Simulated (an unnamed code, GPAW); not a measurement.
## Accuracy in the optics of WS2 (model structure)

Aim: to see which settings the spectrum of WS2 (model structure) depends on. The cell was made here by substitution or stacking, whether or not such a phase is known. The cell is first relaxed with the unnamed code.

Main program and level: GPAW 26.7.0; DFT, LDA, plane-wave PAW (GPAW data sets), scalar-relativistic, RPA, optical limit.

Report form: the programs' logs are mostly left out.

## (1) The structure

The cell holds 3 atoms: 1 W and 2 S. Its edges and angles: a = 3.232 Å, b = 3.232 Å, c = 30.184 Å, α = 90.0°, β = 90.0°, γ = 120.0°. All Mo replaced by W in a single layer of MoS2. Vacuum lies along c. The height across the vacuum is the one that the program set for its solve, not the one typed.

Coordinates:

```cif
data_structure
_symmetry_space_group_name_H-M 'P 1'
_symmetry_Int_Tables_number 1
_cell_length_a 3.2317
_cell_length_b 3.2317
_cell_length_c 30.1844
_cell_angle_alpha 90.000
_cell_angle_beta 90.000
_cell_angle_gamma 120.000
_cell_volume 273.01
loop_
_atom_site_label
_atom_site_type_symbol
_atom_site_fract_x
_atom_site_fract_y
_atom_site_fract_z
_atom_site_occupancy
W1 W 0.00000 0.00000 0.31689 1
S2 S 0.66667 0.33333 0.26401 1
S3 S 0.66667 0.33333 0.36977 1
```

## (2) Relaxation

Spectra hang on bond lengths, so the cell is first brought to its minimum.

This step: DFT, LDA, plane-wave PAW, default files, scalar-relativistic, relaxation (unnamed code).

Contents of input.yaml:

```yaml
crystal:
  lattice:
    - [3.2316835169, 0.0, 0.0]
    - [-1.6158417585, 2.7987200227, 0.0]
    - [0.0, 0.0, 19.130296]
  atoms:
    - { symbol: W, position: [0.0, 0.0, 0.5] }
    - { symbol: S, position: [0.6666666667, 0.3333333333, 0.41656653] }
    - { symbol: S, position: [0.6666666667, 0.3333333333, 0.58343347] }
  periodic: [true, true, false]
kpoints:
  mp_grid: { grid: [8, 8, 1] }
scf:
  occupations: { method: fermi_dirac, width: 0.05 }
hamiltonian:
  xc: lda
output:
  forces: true
  stress: true
relax:
  f_tol: 0.02
  max_steps: 50
  cell: {}
```

The run is started by

```
dft run input.yaml --threads 1 --pin off --max-ram 4096MiB --backend cpu --events-out ev --progress --plain --runs-dir out
```

It took 12 s on 1 thread of Intel Xeon 6975P-C (Granite Rapids), shared host; peak memory 0.45 GiB.

With the open boundary the program solves in a cell lengthened to 30.2 Å along the normal; volumes below are of that cell.

Relaxation path:

```csv
step,energy less that of the first step (eV),largest force component (eV/Å),volume (Å³)
1,0.0000,1.3604,273.01
2,-0.1848,0.7476,252.42
3,-0.2112,0.1868,254.63
4,-0.2129,0.0034,255.90
5,-0.2131,0.0009,255.33
6*,-0.2126,0.0011,255.33
```

Relaxation steps marked * repeat the geometry before them on a plane-wave basis chosen anew for their cell, so energy and pressure can jump there.

Forces are held to the 12 operations that the run works with; a distortion that breaks them can't arise in this run.

```csv
cell as run,before,after,change
a (Å),3.232,3.125,-3.3 %
b (Å),3.232,3.125,-3.3 %
```

The atoms that moved most (Å, along periodic axes as changes of fractional coordinates times the final cell, across vacuum about the mean position):

```csv
atom,dx,dy,dz,length
S2,0.000,0.000,0.036,0.036
S3,0.000,0.000,-0.036,0.036
```

The relaxed structure:

```
W S
1.0
     3.12531    0.00000    0.00000
    -1.56265    2.70659    0.00000
     0.00000    0.00000   30.18443
W S
1 2
Cartesian
  0.0000 0.0000 9.5651
  1.5627 0.9022 8.0047
  1.5627 0.9022 11.1256
```

The relaxation ends with a largest force component of 0.0011 eV/Å.

## (3) Ground state

The self-consistent density comes first; it also tells whether there is a gap, which decides the occupations and the need for a Drude term.

This step: DFT, LDA, plane-wave PAW (GPAW data sets), scalar-relativistic, ground state (GPAW 26.7.0).

The cell differs from the one that the last finished run ended in (c 30.184 → 19.130 Å).

Contents of gs.py:

```python
from ase import Atoms
from ase.dft.bandgap import bandgap
from gpaw import GPAW, PW, FermiDirac

atoms = Atoms(['W', 'S', 'S'],
              cell=[[3.125306313551, 0.000000000000, 0.000000000000],
                    [-1.562653156775, 2.706594662143, 0.000000000000],
                    [0.000000000000, 0.000000000000, 19.130296000000]],
              scaled_positions=[[0.000000000000, 0.000000000000, 0.500000000000],
                                [0.666666666667, 0.333333333333, 0.418429732400],
                                [0.666666666667, 0.333333333333, 0.581570267600]],
              pbc=[True, True, False])
atoms.calc = GPAW(mode=PW(400), xc='LDA', kpts={'size': (8, 8, 1), 'gamma': True},
                  occupations=FermiDirac(0.05), maxiter=150, txt='gs.txt')
print('energy (eV)', atoms.get_potential_energy())
print('Fermi level (eV)', atoms.calc.get_fermi_level())
print('valence electrons', atoms.calc.get_number_of_electrons())
print('gap (eV)', bandgap(atoms.calc, output=None)[0])
print('direct gap (eV)', bandgap(atoms.calc, direct=True, output=None)[0])
atoms.calc.write('gs.gpw')
```

The run is started by

```
OMP_NUM_THREADS=1 python gs.py
```

This step gave:

```
energy                 : -24.83 eV
Fermi energy           : -0.4550 eV
gap on the k-mesh      : 2.328 eV
direct gap on the mesh : 2.454 eV
electrons              : 26
```

There is a gap, 2.33 eV on this mesh (points off the mesh can give less), so no carriers' term is needed.

## (4) Bands for the response

The response needs many more empty bands than the density does.

This step: DFT, LDA, plane-wave PAW (GPAW data sets), scalar-relativistic, bands at fixed density (GPAW 26.7.0).

Contents of nscf.py:

```python
from ase.dft.bandgap import bandgap
from gpaw import GPAW, FermiDirac

calc = GPAW('gs.gpw').fixed_density(kpts={'size': (24, 24, 1), 'gamma': True}, nbands=51, convergence={'bands': 45},
                                    occupations=FermiDirac(0.001), txt='nscf.txt')
print('gap (eV)', bandgap(calc, output=None)[0])
print('direct gap (eV)', bandgap(calc, direct=True, output=None)[0])
print('top band over the Fermi level (eV)', min(calc.get_eigenvalues(kpt=k)[44] for k in range(len(calc.get_ibz_k_points()))) - calc.get_fermi_level())
calc.write('full.gpw', mode='all')
```

The run is started by

```
OMP_NUM_THREADS=1 python nscf.py
```

This step gave:

* gap on the k-mesh: 1.988 eV
* direct gap on the mesh: 1.988 eV

## (5) Dielectric function, RPA

Local fields let the induced charge screen the field inside the cell, which as a rule lowers ε, most along directions where the density is uneven.

This step: DFT, LDA, plane-wave PAW (GPAW data sets), scalar-relativistic, RPA, optical limit (GPAW 26.7.0).

Contents of df.py:

```python
from gpaw.response.df import DielectricFunction

df = DielectricFunction('full.gpw', frequencies={'type': 'nonlinear', 'domega0': 0.03, 'omega2': 8},
                        ecut=80,
                        eta=0.15,
                        nbands=45,
                        truncation='2D',
                        txt='df.txt')
for direction in ['x', 'z']:
    df.get_polarizability(xc='RPA', direction=direction, filename=f'df_{direction}.csv')
```

The run is started by

```
OMP_NUM_THREADS=1 python df.py
```

Read-outs, printed or worked out from the files:

- static polarisability along x: 5.43 Å
- strongest absorbance peak: 4.196 eV
- peak absorbance: 17.80 %

The absorbance of the free sheet, E ∥ x has structure finer than the step of the table below, so its rows give means over 0.5 eV, whole bins alone (the curve runs from 0 to 17.4 eV). Peaks (eV: height): 3.38: 16.5, 4.20: 17.8, 11.48: 12.0.

Values under the direct gap are tails of Lorentzian lines. Table of absorbance of the free sheet, E ∥ x by photon energy; means over each step:

```csv
photon energy (eV),"absorbance of the free sheet, E ∥ x (%)"
0.5,0.0199
1.0,0.0903
1.5,0.315
2.0,1.76
2.5,4.17
3.0,11.8
3.5,15.4
4.0,15.5
4.5,15.8
5.0,15.2
5.5,13.6
6.0,13.4
6.5,13.6
7.0,14.4
7.5,12.9
8.0,9.77
8.5,10.1
9.0,10.5
9.5,9.36
10.0,10.6
10.5,10.9
11.0,10.9
11.5,11.3
12.0,9.45
12.5,9.09
13.0,8.21
13.5,8.21
14.0,7.62
14.5,6.79
15.0,6.30
15.5,5.93
16.0,5.71
16.5,5.66
17.0,4.50
```

## (6) Local-field cutoff, 20 eV

The size of the dielectric matrix is changed.

Contents of df.py:

```python
from gpaw.response.df import DielectricFunction

df = DielectricFunction('full.gpw', frequencies={'type': 'nonlinear', 'domega0': 0.03, 'omega2': 8},
                        ecut=20,
                        eta=0.15,
                        nbands=45,
                        truncation='2D',
                        txt='df.txt')
for direction in ['z']:
    df.get_polarizability(xc='RPA', direction=direction, filename=f'df_{direction}.csv')
```

The run is started by

```
OMP_NUM_THREADS=1 python df.py
```

The local-field cutoff is low, so local fields may not be converged.

The runs together. Im polarisability per area against photon energy; read off at these points:

```csv
photon energy (eV),base run (Å),"local-field cutoff, 20 eV (Å)"
0.0,0,0
1.0,3.9e-4,3.8e-4
2.0,9.0e-4,8.7e-4
3.0,0.00282,0.00265
4.0,0.0115,0.0108
5.0,0.0156,0.0169
6.0,0.0439,0.0417
7.0,0.0424,0.0403
8.0,0.0605,0.0584
9.0,0.0727,0.0645
10.0,0.0792,0.0755
10.4,0.0873,0.0752
11.0,0.0633,0.0540
12.0,0.0876,0.0819
13.0,0.122,0.103
14.0,0.124,0.109
15.0,0.154,0.134
16.0,0.176,0.150
17.0,0.239,0.200
17.2,0.244,0.199
```

## (7) Scissors of 1.5 eV

The gap is opened by hand; the transitions move up and the static response falls.

Contents of df.py:

```python
from gpaw.response.df import DielectricFunction

df = DielectricFunction('full.gpw', frequencies={'type': 'nonlinear', 'domega0': 0.03, 'omega2': 8},
                        ecut=80,
                        eta=0.15,
                        nbands=45,
                        truncation='2D',
                        eshift=1.5,
                        txt='df.txt')
for direction in ['x']:
    df.get_polarizability(xc='RPA', direction=direction, filename=f'df_{direction}.csv')
```

The run is started by

```
OMP_NUM_THREADS=1 python df.py
```

Numbers from this step:

```
static polarisability along x : 4.084 Å
strongest absorbance peak     : 5.691 eV
peak absorbance               : 22.69 %
```

The absorbance of the free sheet has structure finer than the step of the table below, so its rows give means over 0.5 eV, whole bins alone (the curve runs from 0 to 17.4 eV). Peaks (eV: height): base run 3.38: 16.5, 4.20: 17.8, 11.48: 12.0; scissors of 1.5 eV 4.89: 22.2, 5.71: 22.6, 13.00: 13.4.

The runs together. Absorbance of the free sheet against photon energy; means over each step:

```csv
photon energy (eV),base run (%),scissors of 1.5 eV (%)
0.5,0.0199,0.00645
1.0,0.0903,0.0259
1.5,0.315,0.0644
2.0,1.76,0.136
2.5,4.17,0.280
3.0,11.8,0.676
3.5,15.4,3.04
4.0,15.5,6.52
4.5,15.8,16.6
5.0,15.2,20.8
5.5,13.6,20.2
6.0,13.4,20.0
6.5,13.6,18.9
7.0,14.4,16.7
7.5,12.9,16.2
8.0,9.77,16.2
8.5,10.1,17.0
9.0,10.5,15.1
9.5,9.36,11.4
10.0,10.6,11.7
10.5,10.9,12.1
11.0,10.9,10.7
11.5,11.3,12.0
12.0,9.45,12.3
12.5,9.09,12.2
13.0,8.21,12.6
13.5,8.21,10.5
14.0,7.62,10.1
14.5,6.79,9.13
15.0,6.30,9.08
15.5,5.93,8.42
16.0,5.71,7.50
16.5,5.66,6.95
17.0,4.50,6.52
```

The static polarisability goes from 5.43 to 4.08 Å and the strongest peak goes from 4.20 to 5.69 eV.

## (8) One more variant

In this try the input is made faulty on purpose, to show what that does.

Contents of df.py:

```python
from gpaw.response.df import DielectricFunction

df = DielectricFunction('full.gpw', frequencies={'type': 'nonlinear', 'domega0': 0.03, 'omega2': 8},
                        ecut=80,
                        eta=0.15,
                        nbands=45,
                        txt='df.txt')
for direction in ['z']:
    df.get_dielectric_function(xc='RPA', direction=direction, filename=f'df_{direction}.csv')
```

The run is started by

```
OMP_NUM_THREADS=1 python df.py
```

The run finished. A setting was moved off its sound value on purpose, so it serves as a test and not as the result.

The fault put into the input: no Coulomb truncation for a sheet.

The cure is to go back to the base run's input.

## (9) Broadening, 0.5 eV

Only the lines' width or shape changes, not the transitions.

Contents of df.py:

```python
from gpaw.response.df import DielectricFunction

df = DielectricFunction('full.gpw', frequencies={'type': 'nonlinear', 'domega0': 0.03, 'omega2': 8},
                        ecut=80,
                        eta=0.5,
                        nbands=45,
                        truncation='2D',
                        txt='df.txt')
for direction in ['x']:
    df.get_polarizability(xc='RPA', direction=direction, filename=f'df_{direction}.csv')
```

The run is started by

```
OMP_NUM_THREADS=1 python df.py
```

This step gave:

* static polarisability along x: 5.351 Å
* strongest absorbance peak: 4.445 eV
* peak absorbance: 14.34 %

The absorbance of the free sheet has structure finer than the step of the table below, so its rows give means over 0.5 eV, whole bins alone (the curve runs from 0 to 17.4 eV). Peaks (eV: height): base run 3.38: 16.5, 4.20: 17.8, 11.48: 12.0; broadening, 0.5 eV 4.42: 14.3.

The runs together. The absorbance of the free sheet by photon energy; means over each step:

```csv
photon energy (eV),base run (%),"broadening, 0.5 eV (%)"
0.5,0.0199,0.0627
1.0,0.0903,0.276
1.5,0.315,0.830
2.0,1.76,2.23
2.5,4.17,4.94
3.0,11.8,9.31
3.5,15.4,12.4
4.0,15.5,13.7
4.5,15.8,14.3
5.0,15.2,14.1
5.5,13.6,13.4
6.0,13.4,13.1
6.5,13.6,13.2
7.0,14.4,13.2
7.5,12.9,12.3
8.0,9.77,10.9
8.5,10.1,10.5
9.0,10.5,10.4
9.5,9.36,10.1
10.0,10.6,10.4
10.5,10.9,10.6
11.0,10.9,10.6
11.5,11.3,10.4
12.0,9.45,9.72
12.5,9.09,9.12
13.0,8.21,8.52
13.5,8.21,8.14
14.0,7.62,7.66
14.5,6.79,7.08
15.0,6.30,6.58
15.5,5.93,6.20
16.0,5.71,5.91
16.5,5.66,5.58
17.0,4.50,4.91
```

The static polarisability goes from 5.43 to 5.35 Å and the strongest peak goes from 4.20 to 4.45 eV.

## (10) Coarser mesh, 12×12×1

A change of the response mesh tests the sum over the zone.

This step: DFT, LDA, plane-wave PAW (GPAW data sets), scalar-relativistic, bands at fixed density (GPAW 26.7.0).

nscf.py, as its differences from that of step 4:

```diff
@@ -3,3 +3,3 @@
 
-calc = GPAW('gs.gpw').fixed_density(kpts={'size': (24, 24, 1), 'gamma': True}, nbands=51, convergence={'bands': 45},
+calc = GPAW('gs.gpw').fixed_density(kpts={'size': (12, 12, 1), 'gamma': True}, nbands=51, convergence={'bands': 45},
                                     occupations=FermiDirac(0.001), txt='nscf.txt')
```

The run is started by

```
OMP_NUM_THREADS=1 python nscf.py
```

## (11) Dielectric function on the coarser mesh, 12×12×1

The spectrum is a sum over the zone, so the mesh is the first thing to converge.

This step: DFT, LDA, plane-wave PAW (GPAW data sets), scalar-relativistic, RPA, optical limit (GPAW 26.7.0).

df.py, as its differences from that of step 9:

```diff
@@ -4,3 +4,3 @@
                         ecut=80,
-                        eta=0.5,
+                        eta=0.15,
                         nbands=45,
```

The run is started by

```
OMP_NUM_THREADS=1 python df.py
```

Read-outs, printed or worked out from the files:

```
static polarisability along x : 5.439 Å
```

The sum runs over mesh points 0.19 Å⁻¹ apart with no interpolation, so peaks are partly noise of the mesh and static values carry its error.

The absorbance of the free sheet has structure finer than the step of the table below, so its rows give means over 0.5 eV, whole bins alone (the curve runs from 0 to 17.4 eV). Peaks (eV: height): base run 3.38: 16.5, 4.20: 17.8, 11.48: 12.0; dielectric function on the coarser mesh, 12×12×1 3.34: 16.7, 4.20: 19.5, 4.98: 18.7, 5.82: 14.6, 6.99: 14.8, 8.96: 11.4, 11.56: 12.1.

The runs together. Absorbance of the free sheet against photon energy; means over each step:

```csv
photon energy (eV),base run (%),"dielectric function on the coarser mesh, 12×12×1 (%)"
0.5,0.0199,0.0202
1.0,0.0903,0.0931
1.5,0.315,0.356
2.0,1.76,1.66
2.5,4.17,4.45
3.0,11.8,11.5
3.5,15.4,15.6
4.0,15.5,15.6
4.5,15.8,14.7
5.0,15.2,16.7
5.5,13.6,12.3
6.0,13.4,14.0
6.5,13.6,13.3
7.0,14.4,14.4
7.5,12.9,13.4
8.0,9.77,9.32
8.5,10.1,10.2
9.0,10.5,10.6
9.5,9.36,9.15
10.0,10.6,10.8
10.5,10.9,10.7
11.0,10.9,10.9
11.5,11.3,11.3
12.0,9.45,9.63
12.5,9.09,8.73
13.0,8.21,8.39
13.5,8.21,8.10
14.0,7.62,7.92
14.5,6.79,6.37
15.0,6.30,6.67
15.5,5.93,5.69
16.0,5.71,5.70
16.5,5.66,5.79
17.0,4.50,4.38
```

The static polarisability hardly moves (5.43 to 5.439 Å).

## (12) The ladder

Missteps, static runs and runs along another axis are left out of this table.

The series side by side:

```csv
no.,run,static polarisability along x (Å)
1,"dielectric function, RPA",5.43
2,scissors of 1.5 eV,4.084
3,"broadening, 0.5 eV",5.351
4,"dielectric function on the coarser mesh, 12×12×1 (k not converged)",5.439
```

## (13) Summary of results

* static polarisability along x: 5.43 Å
* strongest absorbance peak: 4.20 eV
* peak absorbance: 17.8 %

The static polarisability, missteps apart, moves most in “scissors of 1.5 eV” (-25 %) and “broadening, 0.5 eV” (-1 %). It changes by under 1 % in “dielectric function on the coarser mesh, 12×12×1”. In the base run the highest peak of the absorbance is 17.8 % of normally incident light, at 4.20 eV (E ∥ x, up to 17 eV). Across the runs of step 12 the static polarisability along x runs from 4.08 Å (scissors of 1.5 eV) to 5.44 Å (dielectric function on the coarser mesh, 12×12×1 (k not converged)). Excitons and phonon-assisted transitions are missing; LDA gaps are as a rule too small, which pulls the onset down and the polarisability up. Spin-orbit coupling is left out although heavy atoms are present. The sum runs over mesh points, so small or evenly spaced maxima can still be ripples of the mesh. The curves end at 17 eV, about where the summed bands run out. GPAW gives the polarisability directly, with the Coulomb interaction cut off across the sheet. In this version of GPAW the matrix elements of the optical limit are incomplete, which can lower ε − 1 by up to a tenth where first-row anions or d states rule, and shift it by more in d metals. Besides steps told in other documents, this task had 1 run with a known fault of program or setting; those not told in a step above aren't shown.

[Machine, clock and banner lines and Python warnings are left out of the logs.]

[Logs are printed without paths, hosts, clocks, repeated set-up lines and the standing remarks that a program may print on its own settings, such as how far it seeks lower states.]

[Hosts, paths, dates, database ids (printed as entryN), source tags and the programs' standing remarks are cut or masked in the printed files.]
